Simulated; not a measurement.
Consider Mg3Sb2, space group P-3m1.

```yaml
crystal:
  lattice:
    - [4.49862, 0.00000, 0.00000]
    - [-2.24931, 3.89592, 0.00000]
    - [0.00000, 0.00000, 7.11576]
  atoms:
    - { symbol: Mg, position: [0.33333, 0.66667, 0.63227] }
    - { symbol: Mg, position: [0.66667, 0.33333, 0.36773] }
    - { symbol: Mg, position: [0.00000, 0.00000, 0.00000] }
    - { symbol: Sb, position: [0.33333, 0.66667, 0.22460] }
    - { symbol: Sb, position: [0.66667, 0.33333, 0.77540] }
```

Method: DFT LDA, scalar-relativistic, plane waves, PAW; PAW set soft_1. Run with cutoff 420 eV, 10×10×6 k-mesh, Gaussian occupations, smearing width 0.01 eV, search for lower states off, 2×2×1 q-mesh, PAW set soft 1.

The database entry behind the starting cell differs from later determinations by our own check (about 0.5 % long), so it need not match the best structure at ambient conditions.

What does the calculation give for the U (Cartesian) at 300 K?

The lightest atom, Mg, moves most. Symmetry leaves 3 kinds of site among the 5 atoms, and equivalent atoms share their principal values. Mean U (Cartesian) at 300 K: Mg1 0.0175, Mg3 0.0211, Sb4 0.0146 Å².

U (Cartesian) at 300 K (Å²), principal values of the symmetric part by kind of site:

| atom | atoms with these values | low | middle | high | mean |
| --- | --- | --- | --- | --- | --- |
| Mg1 | 2 | 0.0142 | 0.0191 | 0.0191 | 0.0175 |
| Mg3 | 1 | 0.0200 | 0.0217 | 0.0217 | 0.0211 |
| Sb4 | 2 | 0.0100 | 0.0169 | 0.0169 | 0.0146 |

In full for Mg1:

```
0.0191 0.0000 0.0000
0.0000 0.0191 0.0000
0.0000 0.0000 0.0142
```

Measured cost of this study's runs, whether or not they are used above (LDA, Mg3Sb2, 5 atoms, cutoff 420 eV), all on 8 threads of Arm Neoverse V1, shared host:

| run | k-mesh | q-mesh | runs | wall time |
| --- | --- | --- | --- | --- |
| SCF | 6×6×4 | – | 1 | 1.6 s |
| cell relaxation | 9×9×6 | – | 1 | 10 s |
| cell relaxation | 10×10×6 | – | 6 | 7.3 to 16 s each |
| DFPT phonons | 10×10×6 | 2×2×1 | 6 | 2.1 to 2.3 min each |

[Logs are printed without paths, hosts, clocks, repeated set-up lines and the standing remarks that a program may print on its own settings, such as how far it seeks lower states.]

[Hosts, paths, dates, database ids (printed as entryN), source tags and the programs' standing remarks are cut or masked in the printed files.]

[A step with changed settings may run another functional than the one named; its input shows which.]

[Pressures of single members of a volume series are the stress at the run's cutoff; with an incomplete basis they can lie off −dE/dV of the same runs, and they are not shown converged.]
